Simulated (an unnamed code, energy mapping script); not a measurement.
**Spin model of BaMn2As2 from collinear orders**

How strongly do the moments of BaMn2As2 couple under LDA? The plan is to run several orders and fit a Heisenberg model.

Main program and level: unnamed code; LDA; plane waves, collinear spin, no spin–orbit coupling.

In doubt: warnings of the run leave room for a lower electronic state (steps 2, 4, 5, 6), so energies may not be the lowest and differences between runs may mislead.

**1. The structure**

It takes space group I4/mmm (No. 139, tetragonal). The conventional cell has a = 4.264 Å, b = 4.264 Å, c = 13.381 Å, α = 90.00°, β = 90.00°, γ = 90.00°. Ba has 8 As at 3.54 Å nearest. Mn has 4 As at 2.61 Å nearest. Nearest to As lie 4 Mn at 2.61 Å and 4 Ba at 3.54 Å. Farther neighbours are not listed.

Coordinates:

```cif
data_structure
_symmetry_space_group_name_H-M 'P 1'
_symmetry_Int_Tables_number 1
_cell_length_a 7.3384
_cell_length_b 7.3384
_cell_length_c 7.3384
_cell_angle_alpha 146.224
_cell_angle_beta 146.224
_cell_angle_gamma 48.515
_cell_volume 121.63
loop_
_atom_site_label
_atom_site_type_symbol
_atom_site_fract_x
_atom_site_fract_y
_atom_site_fract_z
_atom_site_occupancy
Ba1 Ba 0.00000 0.00000 0.00000 1
Mn2 Mn 0.75000 0.25000 0.50000 1
Mn3 Mn 0.25000 0.75000 0.50000 1
As4 As 0.63808 0.63808 0.00000 1
As5 As 0.36192 0.36192 0.00000 1
```

The cell comes from a database of computed structures, and need not be the one that the compound takes in experiment.

A plain semilocal functional is the cheapest rung. It tends to spread open shells too far.

**2. Parallel start in cell A (5 atoms)**

Each cell gets its own parallel run on the same mesh, so that most of the mesh error cancels in the differences.

input.yaml

```yaml
crystal:
  lattice:
    - [0.0, -4.26367951, 0.0]
    - [4.26367951, 0.0, 0.0]
    - [-2.131839755, 2.131839755, 6.690485524]
  atoms:
    - { symbol: Ba, position: [0.0, 0.0, 0.0] }
    - { symbol: Mn, position: [0.75, 0.25, 0.5], spin: 3.5 }
    - { symbol: Mn, position: [0.25, 0.75, 0.5], spin: 3.5 }
    - { symbol: As, position: [0.63807672, 0.63807672, 0.27615344] }
    - { symbol: As, position: [0.36192328, 0.36192328, 0.72384656] }
magnetization:
  spin_polarized: true
kpoints:
  mp_grid: { grid: [7, 7, 7] }
hamiltonian:
  xc: lda
scf:
  occupations: { method: fermi_dirac, width: 0.1 }
output:
  eigenvalues: true
```

Launch:

```
> dft run input.yaml --threads 4 --pin off --max-ram 8192MiB --backend cpu --events-out ev --progress --plain --runs-dir out
```

Numbers of over 12 decimals in the logs are rounded to 6 here.

The program printed:

```text
Engine: dft, aarch64-unknown-linux-gnu
Pseudopotentials: kind: paw
Pseudopotential: Ba, paw, valence charge 10, recommended cutoff 420 eV (normal), Ba.paw
Pseudopotential: Mn, paw, valence charge 15, recommended cutoff 420 eV (normal), Mn.paw
Pseudopotential: As, paw, valence charge 15, recommended cutoff 420 eV (normal), As.paw
Functional definition: SPW92
  exchange = slater_x
  correlation = pw_c
Crystal: 5 atoms, lattice volume = 121.626 Å³
Basis set: ecut = 420 eV, 2383 PW (Γ)
Bands: 47, of which v1, the nominal top of the filled ones, is band 35 counted from 1 (34 counted from 0)
Symmetry: 16 space group operations
Space group: I4/mmm (ITA 139), of the structure as read, at distance tolerance 5.0e-5 Å
Magnetic group: BNS 139.531 (UNI 1191), of the structure as read, at distance tolerance 5.0e-5 Å
k-points: 40 of 343
Non-local potential: Ba, projectors of the file, l = 0: 3, l = 1: 2, l = 2: 2, l = 3: 2
Non-local potential: Mn, projectors of the file, l = 0: 3, l = 1: 2, l = 2: 3, l = 3: 1
Non-local potential: As, projectors of the file, l = 0: 2, l = 1: 2, l = 2: 3, l = 3: 1
PAW form: soft (Blöchl's): semilocal exchange-correlation on the pseudo side does not see the compensation charge
PAW frozen core: Ba, regenerated for the run's functional, and the local potential with it (the file was generated under x = pbe(κ = 0.804, μ = 0.219515), c = pbe(β = 0.066725))
PAW frozen core: Mn, regenerated for the run's functional, and the local potential with it (the file was generated under x = pbe(κ = 0.804, μ = 0.219515), c = pbe(β = 0.066725))
PAW frozen core: As, regenerated for the run's functional, and the local potential with it (the file was generated under x = pbe(κ = 0.804, μ = 0.219515), c = pbe(β = 0.066725))
PAW one-centre angular grid: Ba, 194 points (default); XC on 64 Gauss nodes
PAW one-centre angular grid: Mn, 590 points (default); XC on 64 Gauss nodes
PAW one-centre angular grid: As, 590 points (default); XC on 64 Gauss nodes
Initial density: superposition of atomic densities (chi_scale 0.1, normalization cell, long waves kept (reshape's long-wave potential 0.03 eV rms))
Starting moments: Σ|m| = 7 μB on 2 of 5 sites
Initial wavefunctions: pseudopotential atomic-orbital guess
Functional: x = slater, c = lda
SCF iter   1: F=—  HF=-23010.443200 eV  |F-HF|=—  |Δ(HF+E_count)|=         —  Δρ=3.71e-2 (↑3.71e-2 ↓2.00e-2)  dr2=3.31e0  dr2_m=5.49e-1  M=7.601 μB ∫|m|=7.910 μB  β_m=0.30  ethr=3.10e-3  ⟨swp⟩=10.3  Hψ=17767  notcnv=0  defer=9
Mixer restart at iter 1: flushing history
preconditioner: auto → Kerker (q_TF=auto, 2.488 Å⁻¹)  [metal: Δε(μ)=0.009 eV  Ē_g=8.091 eV  σ=0.100 eV  W_gap=0.02  n_scr=32 (ndim 8)  ℏωp=19.0 eV  f_vac=0.000  D(μ)=5.52/eV (n_scr^D=50)]
spin=Collinear: Kerker preconditioning applied to the charge; magnetization (m = ρ↑ − ρ↓) channel mixes plain (no charge-response kernel on spin).
SCF iter   2: F=—  HF=-23010.588451 eV  |F-HF|=—  |Δ(HF+E_count)|=   1.45e-1  Δρ=2.19e-2 (↑2.19e-2 ↓1.39e-2)  dr2=1.75e0  dr2_m=1.64e-1  M=7.478 μB ∫|m|=7.802 μB  β_m=0.54  ethr=3.10e-3  ⟨swp⟩=3.0  Hψ=5444  notcnv=0  defer=65
SCF iter   3: F=—  HF=-23010.751252 eV  |F-HF|=—  |Δ(HF+E_count)|=   1.63e-1  Δρ=6.18e-3 (↑5.40e-3 ↓6.18e-3)  dr2=2.65e-1  dr2_m=1.56e-3  M=7.335 μB ∫|m|=7.680 μB  β_m=0.62  ethr=2.50e-3  ⟨swp⟩=3.9  Hψ=6332  notcnv=0  defer=65
SCF iter   4: F=—  HF=-23010.749795 eV  |F-HF|=—  |Δ(HF+E_count)|=         —  Δρ=5.81e-3 (↑5.81e-3 ↓3.45e-3)  dr2=3.83e-2  dr2_m=1.73e-2  M=7.210 μB ∫|m|=7.579 μB  β_m=0.62  ethr=3.78e-4  ⟨swp⟩=3.2  Hψ=7211  notcnv=0  defer=91
Mixer restart at iter 4: flushing history
SCF iter   5: F=—  HF=-23010.740494 eV  |F-HF|=—  |Δ(HF+E_count)|=   9.30e-3  Δρ=1.33e-3 (↑1.23e-3 ↓1.33e-3)  dr2=1.78e-2  dr2_m=1.98e-5  M=7.281 μB ∫|m|=7.633 μB  β_m=0.66  ethr=5.47e-5  ⟨swp⟩=2.0  Hψ=7273  notcnv=0  defer=91
SCF iter   6: F=—  HF=-23010.738739 eV  |F-HF|=—  |Δ(HF+E_count)|=   1.75e-3  Δρ=1.44e-3 (↑1.44e-3 ↓1.08e-3)  dr2=6.01e-3  dr2_m=7.21e-5  M=7.297 μB ∫|m|=7.645 μB  β_m=0.69  ethr=2.54e-5  ⟨swp⟩=2.0  Hψ=5173  notcnv=0  defer=91
SCF iter   7: F=—  HF=-23010.740819 eV  |F-HF|=—  |Δ(HF+E_count)|=   2.08e-3  Δρ=1.19e-3 (↑1.13e-3 ↓1.19e-3)  dr2=1.12e-3  dr2_m=1.34e-3  M=7.358 μB ∫|m|=7.694 μB  β_m=0.84  ethr=8.58e-6  ⟨swp⟩=2.0  Hψ=7022  notcnv=0  defer=91
SCF iter   8: F=—  HF=-23010.741155 eV  |F-HF|=—  |Δ(HF+E_count)|=   3.36e-4  Δρ=3.66e-4 (↑3.66e-4 ↓1.57e-4)  dr2=3.13e-4  dr2_m=3.01e-5  M=7.379 μB ∫|m|=7.713 μB  β_m=0.89  ethr=1.60e-6  ⟨swp⟩=2.0  Hψ=5212  notcnv=0  defer=91
SCF iter   9: F=—  HF=-23010.741069 eV  |F-HF|=—  |Δ(HF+E_count)|=   8.64e-5  Δρ=1.22e-4 (↑6.11e-5 ↓1.22e-4)  dr2=4.46e-5  dr2_m=3.00e-6  M=7.381 μB ∫|m|=7.715 μB  β_m=0.76  ethr=4.47e-7  ⟨swp⟩=2.2  Hψ=6293  notcnv=0  defer=91
SCF iter  10: F=—  HF=-23010.741046 eV  |F-HF|=—  |Δ(HF+E_count)|=   2.30e-5  Δρ=7.21e-5 (↑7.21e-5 ↓3.81e-5)  dr2=4.43e-6  dr2_m=2.68e-6  M=7.380 μB ∫|m|=7.714 μB  β_m=0.88  ethr=6.38e-8  ⟨swp⟩=2.0  Hψ=6125  notcnv=0  defer=91
SCF iter  11: F=—  HF=-23010.741046 eV  |F-HF|=—  |Δ(HF+E_count)|=   3.36e-7  Δρ=1.02e-5 (↑7.54e-6 ↓1.02e-5)  dr2=1.80e-7  dr2_m=5.89e-8  M=7.378 μB ∫|m|=7.713 μB  β_m=0.94  ethr=6.32e-9  ⟨swp⟩=2.3  Hψ=5605  notcnv=0  defer=91
SCF iter  12: F=—  HF=-23010.741046 eV  |F-HF|=—  |Δ(HF+E_count)|=   1.09e-7  Δρ=4.94e-6 (↑4.53e-6 ↓4.94e-6)  dr2=1.32e-7  dr2_m=5.04e-10  M=7.378 μB ∫|m|=7.712 μB  β_m=0.97  ethr=2.57e-10  ⟨swp⟩=2.1  Hψ=6010  notcnv=0  defer=91
SCF iter  13: F=—  HF=-23010.741046 eV  |F-HF|=—  |Δ(HF+E_count)|=   8.05e-9  Δρ=8.07e-7 (↑6.35e-7 ↓8.07e-7)  dr2=2.99e-9  dr2_m=1.79e-11  M=7.378 μB ∫|m|=7.712 μB  β_m=0.99  ethr=1.89e-10  ⟨swp⟩=2.0  Hψ=4705  notcnv=0  defer=91
SCF iter  14: F=-23010.741046 eV  HF=-23010.741046 eV  |F-HF|=5.09e-11  |Δ(HF+E_count)|=  2.18e-11  Δρ=1.70e-7 (↑1.70e-7 ↓1.06e-7)  dr2=1.23e-10  dr2_m=8.53e-12  M=7.378 μB ∫|m|=7.712 μB  ethr=4.27e-12  ⟨swp⟩=9.9  Hψ=14906  notcnv=0
SCF 1 converged in 14 iterations: F = -23010.741046 eV  dr2 = 1.23e-10
  greatest PAW one-centre occupation: 1.003 electrons in one spin orbital (limit 2), on the Mn atom at site 2 (counted from 0), in its partial waves of l = 1
WARN: an SCF from antiferromagnetic starting moments (0.00, -3.52, 3.52, 0.00, 0.00 Bohr magnetons, atom by atom) was not made, by what the run has read of turns of its moments that order reads lower: the deck asks for what bars it, or types moments that do (magnetization.spin_polarized, in the input reference, names some of the keys), or the run goes by scf.lower_state_search: light, the default, which as a rule tries one only behind a close that has lost an order of both signs, or on which an open d or half-filled 4f shell of a PAW file has lost a moment that was set nearer to Hund's than to what is left; [rest of the remark cut]
SCF converged after 14 iterations
Magnetization: 7.3782 μB (38.6891 up, 31.3109 down)
Absolute magnetization: 7.7142 μB (∫|ρ↑−ρ↓|, with the PAW one-centre terms)
Spin contamination: 0.2292 ħ² per cell (⟨S²⟩ above its minimum at these occupations)
Per-site moments (μB) at R_I (Å): [(0.040201, 1.458589), (3.430504, 1.074693), (3.430504, 1.074693), (-0.057433, 1.074693), (-0.057433, 1.074693)]
Free energy (F): -23010.741046 eV
Harris-Foulkes:  -23010.741046 eV  (|F-HF|=5.09e-11)
Internal energy: -23010.567444 eV  (E = F + TS)
E sigma→0 (E₀):  -23010.654245 eV
Entropy (-TS):   -0.173602 eV (-34.720 meV/atom)
Fermi energy:    9.914338 eV
--- Per-component energies (eV) ---
  E_band       = -1126.949501
  E_kinetic    = 976.726532
  E_local      = -10084.230421  (includes V_loc(G=0)·N_el)
  E_nonlocal   = -765.430451
  E_hartree    = 4760.793931
  E_xc         = -545.238755
  E_vxc        = -578.677133  (∫ρ·V_xc dr)
  E_paw        = -11059.112953  (= ΣΔE_a)
  E_vpaw       = -196.925921  (= ΣTr[D̂ρ^β])
  E_aug_tail   = -0.000006  (compensation charges beyond the density's cutoff)
  E_ewald      = -6299.276204
  E_core_change = 5.200882  (= ΣΔE_core)
  E_smearing   = -0.173602  (= −TS)
  E_closure    = -0.000000  (closes the sum)
  Σ components = -23010.741046   (vs F -23010.741046, Δ=0.00e0)
--- Band table (eV; the first three rows and the last of 80) ---
  k-point 0 ↑: bands = [... 31 lower, 7.8019, 7.8032, 8.4499, 8.7068, 8.7068, 9.0242, 10.3534, 10.9379, ... 8 higher]
  k-point 1 ↑: bands = [... 31 lower, 7.7854, 7.8532, 8.4501, 8.7373, 8.7373, 9.0242, 10.3999, 10.5836, ... 8 higher]
  k-point 2 ↑: bands = [... 31 lower, 7.7472, 8.0264, 8.4504, 8.8092, 8.8092, 9.0242, 9.7548, 10.5035, ... 8 higher]
  k-point 39 ↓: bands = [... 31 lower, 9.8411, 9.8930, 9.9544, 10.9354, 11.0048, 11.1655, 11.2178, 12.1075, ... 8 higher]
```

The job ended after 10 s (4 threads of Arm Neoverse V2, shared host; peak memory 0.68 GiB).

The column dr2 measures how far the density is from self-consistency, as an energy; F and HF (Harris–Foulkes) agree once it is small.

Spin moment in the sphere by atom:

```
atom  spin moment in the sphere (μB)
 Ba1                            0.04
 Mn2                            3.43
 Mn3                            3.43
 As4                           -0.06
 As5                           -0.06
```

The run ends ferromagnetic.

**3. Order 2: compensated +−, cell A of 5 atoms**

This order reverses 4 of the 4 neighbours at 3.02 Å, 0 of the 4 neighbours at 4.26 Å and 0 of the 4 neighbours at 6.03 Å, counted for an average magnetic atom.

Edit input.yaml of step 2 so:

```diff
@@ -8,3 +8,3 @@
     - { symbol: Mn, position: [0.75, 0.25, 0.5], spin: 3.5 }
-    - { symbol: Mn, position: [0.25, 0.75, 0.5], spin: 3.5 }
+    - { symbol: Mn, position: [0.25, 0.75, 0.5], spin: -3.5 }
     - { symbol: As, position: [0.63807672, 0.63807672, 0.27615344] }
```

The program printed:

```text
[...]
Crystal: 5 atoms, lattice volume = 121.626 Å³
Basis set: ecut = 420 eV, 2383 PW (Γ)
Bands: 47, of which v1, the nominal top of the filled ones, is band 35 counted from 1 (34 counted from 0)
Symmetry: 8 space group operations
[...]
k-points: 40 of 343 (time reversal used)
[...]
Starting moments: Σ|m| = 7 μB on 2 of 5 sites
Starting magnetic order: antiferromagnet; an inversion exchanges its spin sublattices: spin-degenerate at every k-point
[...]
SCF iter   1: F=—  HF=-23010.962409 eV  |F-HF|=—  |Δ(HF+E_count)|=         —  Δρ=2.96e-2 (↑2.96e-2 ↓2.96e-2)  dr2=2.55e0  dr2_m=6.00e-1  M=0.000 μB ∫|m|=7.905 μB  β_m=0.30  ethr=3.10e-3  ⟨swp⟩=9.5  Hψ=17551  notcnv=0  defer=45
[...]
SCF iter  12: F=-23011.396657 eV  HF=-23011.396657 eV  |F-HF|=1.60e-8  |Δ(HF+E_count)|=   6.11e-9  Δρ=1.90e-6 (↑1.90e-6 ↓1.86e-6)  dr2=1.92e-8  dr2_m=7.56e-11  M=-0.000 μB ∫|m|=7.892 μB  ethr=3.74e-11  ⟨swp⟩=10.7  Hψ=15561  notcnv=0
SCF 1 converged in 12 iterations: F = -23011.396657 eV  dr2 = 1.92e-8
[...]
SCF converged after 12 iterations
Magnetization: -0.0000 μB (35.0000 up, 35.0000 down)
Absolute magnetization: 7.8963 μB (∫|ρ↑−ρ↓|, with the PAW one-centre terms)
[...]
Per-site moments (μB) at R_I (Å): [(4.357164219084172e-8, 1.458589), (3.553057, 1.074693), (-3.553058, 1.074693), (4.5922699617454514e-7, 1.074693), (4.5922699645266026e-7, 1.074693)]
Free energy (F): -23011.396657 eV
[...]
Internal energy: -23011.367696 eV  (E = F + TS)
E sigma→0 (E₀):  -23011.382177 eV
Entropy (-TS):   -0.028962 eV (-5.792 meV/atom)
Fermi energy:    9.967662 eV
[...]
--- Band table (eV; the first three rows and the last of 80) ---
  k-point 0 ↑: bands = [... 31 lower, 7.8661, 9.6614, 9.6614, 9.8989, 10.3714, 10.4188, 11.1226, 11.3493, ... 8 higher]
  k-point 1 ↑: bands = [... 31 lower, 7.8847, 9.6693, 9.6693, 9.7315, 10.1243, 10.7188, 11.1232, 11.2671, ... 8 higher]
  k-point 2 ↑: bands = [... 31 lower, 7.9247, 9.2858, 9.6889, 9.6889, 10.0308, 10.6611, 11.1245, 11.1671, ... 8 higher]
  k-point 39 ↓: bands = [... 31 lower, 7.7128, 8.1003, 8.3030, 8.9007, 10.1367, 10.5337, 10.9387, 11.1613, ... 8 higher]
```

Wall time 14 s (4 threads); peak memory 0.66 GiB.

Spin moment in the sphere by atom:

```
atom  spin moment in the sphere (μB)
 Ba1                            0.00
 Mn2                            3.55
 Mn3                           -3.55
 As4                            0.00
 As5                            0.00
```

The run ends antiferromagnetic, 363.97 meV a magnetic atom below the parallel order of its cell (energies taken at zero occupation width, not the printed F).

**4. Run 3 (parallel; cell B, 10 atoms)**

A new cell needs its own zero of energy.

input.yaml

```yaml
crystal:
  lattice:
    - [4.26367951, 0.0, 0.0]
    - [-2.131839755, 2.131839755, 6.690485524]
    - [0.0, -8.52735902, 0.0]
  atoms:
    - { symbol: Ba, position: [0.0, 0.0, 0.5] }
    - { symbol: Ba, position: [0.0, 0.0, 0.0] }
    - { symbol: Mn, position: [0.25, 0.5, 0.375], spin: 3.5 }
    - { symbol: Mn, position: [0.25, 0.5, 0.875], spin: 3.5 }
    - { symbol: Mn, position: [0.75, 0.5, 0.625], spin: 3.5 }
    - { symbol: Mn, position: [0.75, 0.5, 0.125], spin: 3.5 }
    - { symbol: As, position: [0.63807672, 0.27615344, 0.81903836] }
    - { symbol: As, position: [0.63807672, 0.27615344, 0.31903836] }
    - { symbol: As, position: [0.36192328, 0.72384656, 0.68096164] }
    - { symbol: As, position: [0.36192328, 0.72384656, 0.18096164] }
magnetization:
  spin_polarized: true
kpoints:
  mp_grid: { grid: [7, 7, 4] }
hamiltonian:
  xc: lda
scf:
  occupations: { method: fermi_dirac, width: 0.1 }
output:
  eigenvalues: true
```

The program printed:

```text
[...]
Crystal: 10 atoms, lattice volume = 243.252 Å³
Basis set: ecut = 420 eV, 4767 PW (Γ)
Bands: 93, of which v1, the nominal top of the filled ones, is band 70 counted from 1 (69 counted from 0)
Symmetry: 8 space group operations
[...]
k-points: 60 of 196
[...]
Starting moments: Σ|m| = 14 μB on 4 of 10 sites
[...]
k-point 0 ↑: bands = [... 66 lower, 7.8046, 7.8065, 7.9567, 8.4538, 8.7095, 8.7096, 9.0289, 9.7206, ... 19 higher]
  k-point 1 ↑: bands = [... 66 lower, 7.9717, 7.9957, 7.9984, 8.3933, 8.4757, 8.5449, 9.2353, 9.3196, ... 19 higher]
  k-point 2 ↑: bands = [... 66 lower, 8.1323, 8.1323, 8.2167, 8.2167, 8.2827, 8.2827, 9.3570, 9.3570, ... 19 higher]
  k-point 59 ↓: bands = [... 66 lower, 10.2639, 10.5523, 10.7795, 10.8501, 10.9880, 11.0257, 11.0778, 11.1565, ... 19 higher]
[key lines of the parts left out:]
SCF converged after 13 iterations
Magnetization: 14.7275 μB (77.3638 up, 62.6362 down)
Free energy (F): -46021.482123 eV
Fermi energy:    9.916570 eV
```

The job ended after 55 s (4 threads; peak memory 2 GiB; 3.6 min of CPU time).

The run ends ferromagnetic. For each magnetic atom its energy differs from the parallel run of the first cell by 0.13 meV, an error that one common reference would have brought in.

**5. Compensated +−+− start in cell B (10 atoms)**

This order reverses 2 of the 4 neighbours at 3.02 Å, 2 of the 4 neighbours at 4.26 Å and 4 of the 4 neighbours at 6.03 Å, counted for an average magnetic atom.

Edit input.yaml of step 4 so:

```diff
@@ -9,5 +9,5 @@
     - { symbol: Mn, position: [0.25, 0.5, 0.375], spin: 3.5 }
-    - { symbol: Mn, position: [0.25, 0.5, 0.875], spin: 3.5 }
+    - { symbol: Mn, position: [0.25, 0.5, 0.875], spin: -3.5 }
     - { symbol: Mn, position: [0.75, 0.5, 0.625], spin: 3.5 }
-    - { symbol: Mn, position: [0.75, 0.5, 0.125], spin: 3.5 }
+    - { symbol: Mn, position: [0.75, 0.5, 0.125], spin: -3.5 }
     - { symbol: As, position: [0.63807672, 0.27615344, 0.81903836] }
```

The program printed:

```text
[...]
Crystal: 10 atoms, lattice volume = 243.252 Å³
Basis set: ecut = 420 eV, 4767 PW (Γ)
Bands: 93, of which v1, the nominal top of the filled ones, is band 70 counted from 1 (69 counted from 0)
Symmetry: 4 space group operations
[...]
k-points: 60 of 196
[...]
Starting moments: Σ|m| = 14 μB on 4 of 10 sites
[...]
k-point 0 ↑: bands = [... 66 lower, 9.0939, 9.2165, 10.1044, 10.1725, 10.3687, 10.4447, 10.6308, 10.7298, ... 19 higher]
  k-point 1 ↑: bands = [... 66 lower, 9.0322, 9.1370, 10.0526, 10.1412, 10.3168, 10.4790, 10.6413, 10.7362, ... 19 higher]
  k-point 2 ↑: bands = [... 66 lower, 9.1123, 9.1217, 10.0276, 10.0458, 10.3216, 10.5489, 10.7492, 10.7762, ... 19 higher]
  k-point 59 ↓: bands = [... 66 lower, 8.7324, 8.9703, 9.1283, 9.4987, 9.9883, 10.1348, 10.5423, 10.6175, ... 19 higher]
[key lines of the parts left out:]
SCF converged after 11 iterations
Magnetization: 0.0000 μB (70.0000 up, 70.0000 down)
Free energy (F): -46022.194305 eV
Fermi energy:    9.920574 eV
```

It took 33 s on 4 threads; peak memory 1.9 GiB.

The run ends antiferromagnetic, 194.95 meV a magnetic atom below the parallel order of its cell (energies taken at zero occupation width, not the printed F).

**6. Order 5: parallel, cell C of 10 atoms**

A new cell needs its own zero of energy.

This run holds the same structure in another cell (a 4.264 → 6.030 Å, b 7.338 → 6.030 Å, c 8.527 → 7.338 Å, α 106.9 → 90.0°, β 90.0 → 114.3°, γ 106.9 → 90.0°).

input.yaml

```yaml
crystal:
  lattice:
    - [-4.26367951, 4.26367951, 0.0]
    - [4.26367951, 4.26367951, 0.0]
    - [2.131839755, -2.131839755, -6.690485524]
  atoms:
    - { symbol: Ba, position: [0.0, 0.0, 0.0] }
    - { symbol: Ba, position: [0.5, 0.5, 0.0] }
    - { symbol: Mn, position: [0.0, 0.25, 0.5], spin: 3.5 }
    - { symbol: Mn, position: [0.5, 0.75, 0.5], spin: 3.5 }
    - { symbol: Mn, position: [0.5, 0.25, 0.5], spin: 3.5 }
    - { symbol: Mn, position: [0.0, 0.75, 0.5], spin: 3.5 }
    - { symbol: As, position: [0.36192328, 0.0, 0.72384656] }
    - { symbol: As, position: [0.86192328, 0.5, 0.72384656] }
    - { symbol: As, position: [0.63807672, 0.0, 0.27615344] }
    - { symbol: As, position: [0.13807672, 0.5, 0.27615344] }
magnetization:
  spin_polarized: true
kpoints:
  mp_grid: { grid: [6, 5, 6] }
hamiltonian:
  xc: lda
scf:
  occupations: { method: fermi_dirac, width: 0.1 }
output:
  eigenvalues: true
```

The program printed:

```text
[...]
Crystal: 10 atoms, lattice volume = 243.252 Å³
Basis set: ecut = 420 eV, 4769 PW (Γ)
Bands: 93, of which v1, the nominal top of the filled ones, is band 70 counted from 1 (69 counted from 0)
Symmetry: 16 space group operations
[...]
k-points: 39 of 180
[...]
Starting moments: Σ|m| = 14 μB on 4 of 10 sites
[...]
k-point 0 ↑: bands = [... 66 lower, 8.1454, 8.1462, 8.1899, 8.3879, 8.4575, 8.4928, 8.7119, 8.7122, ... 19 higher]
  k-point 1 ↑: bands = [... 66 lower, 8.1455, 8.1461, 8.2534, 8.3170, 8.4029, 8.4577, 8.7526, 8.7528, ... 19 higher]
  k-point 2 ↑: bands = [... 66 lower, 8.1457, 8.1459, 8.2534, 8.3171, 8.4028, 8.4580, 8.8389, 8.8391, ... 19 higher]
  k-point 38 ↓: bands = [... 66 lower, 10.5768, 10.6158, 10.6695, 10.7225, 10.7445, 10.8041, 11.0055, 11.1293, ... 19 higher]
[key lines of the parts left out:]
SCF converged after 13 iterations
Magnetization: 14.7027 μB (77.3513 up, 62.6487 down)
Free energy (F): -46021.487963 eV
Fermi energy:    9.918928 eV
```

Run time: 34 s. Hardware: 4 threads; peak memory 1.6 GiB.

The run ends ferromagnetic. For each magnetic atom its energy differs from the parallel run of the first cell by -2.27 meV, an error that one common reference would have brought in.

(Part 1 of 2 ends here.)

[Logs and program files are shortened in this print: banners, set-up blocks, solver, clock and traceback lines can be left out without a mark of their own.]

[Logs are printed without paths, hosts, clocks, repeated set-up lines and the standing remarks that a program may print on its own settings, such as how far it seeks lower states.]

[Hosts, paths, dates, database ids (printed as entryN), source tags and the programs' standing remarks are cut or masked in the printed files.]

[Where a cell is said to come from a database of computed structures, the database is the Materials Project.]
